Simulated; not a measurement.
# Gap against volume in ThTi2O6 (C2/m) (108 atoms)

The cell holds 108 atoms: 12 Th, 24 Ti and 72 O. Its edges and angles: a = 9.938 Å, b = 11.512 Å, c = 14.181 Å, α = 90.0°, β = 119.2°, γ = 90.0°. It derives from ThTi2O6 (C2/m), repeated 1×3×2. The starting structure: ThTi2O6, space group C2/m, structure from the Crystallography Open Database, 1 x 3 x 2 conventional cells; every coordinate displaced by a Gaussian of 0.02 Å.

Calculated with an electronic-structure code: Kohn-Sham DFT, PBE, PAW (set soft_2), plane waves; cutoff 420 eV, Γ point, gaussian smearing of 0.05 eV. The relaxed cell was scaled evenly and the atoms were relaxed at each volume. The gap is that between the highest filled and the lowest empty Kohn-Sham level on the run's k-points.

```
volume (Å³/atom)  gap (eV)
          12.726               3.095
          12.923                   ?
          13.119               3.073
          13.513               3.046
          13.775               3.004
```

Task: Fit a straight line in ln V to the rows given and interpolate to the withheld row.

Worked fit:

A volume deformation potential makes the spacing linear in u = ln(V/V0), with V0 = 13.119 Å³ the relaxed volume; v is the spacing.

| u = ln(V/V0) | v (eV) |
| --- | --- |
| -0.0304593 | 3.0953 |
| 0 | 3.0732 |
| 0.0295588 | 3.046 |
| 0.0487905 | 3.0037 |

With n = 4: mean u = 0.0119725, mean v = 3.05455, Σ(u − ū)² = 0.0036086, Σ(u − ū)(v − v̄) = -0.0039749. Slope b = -0.0039749 / 0.0036086 = -1.1015; intercept a = v̄ − b ū = 3.0677.

At the withheld volume u = -0.01511, and v = a + b u.

Prediction at 12.923: 3.084 eV. The run gave 3.086 eV, so the fit is low by 0.0013 eV (0.043 % of the value).

The slope, -1.10 eV, says that the spacing narrows on expansion. Among the rows given, the largest miss of the fit is at 13.513, by 0.011 eV (12 % of the range of the table).

Limits: The table spans 8 % in volume, wide for a linear law. Semilocal functionals tend to put gaps under measured ones. Only the Γ point is sampled. The mesh needn't hold the band edges. Spin–orbit coupling is left out, which matters for the levels of the heavy elements.

Wall times in the study that this comes from, which may hold more runs than are used here (PBE, ThTi2O6, 108 atoms, k-mesh 1×1×1, cutoff 420 eV), all on 4 threads of Intel Xeon Platinum 8488C (Sapphire Rapids), shared host:

| run | runs | wall time |
| --- | --- | --- |
| SCF and DOS | 1 | 25 s |
| relaxation of atoms | 4 | 46 to 66 s each |

[Logs are printed without paths, hosts, clocks, repeated set-up lines and the standing remarks that a program may print on its own settings, such as how far it seeks lower states.]

[Hosts, paths, dates, database ids (printed as entryN), source tags and the programs' standing remarks are cut or masked in the printed files.]
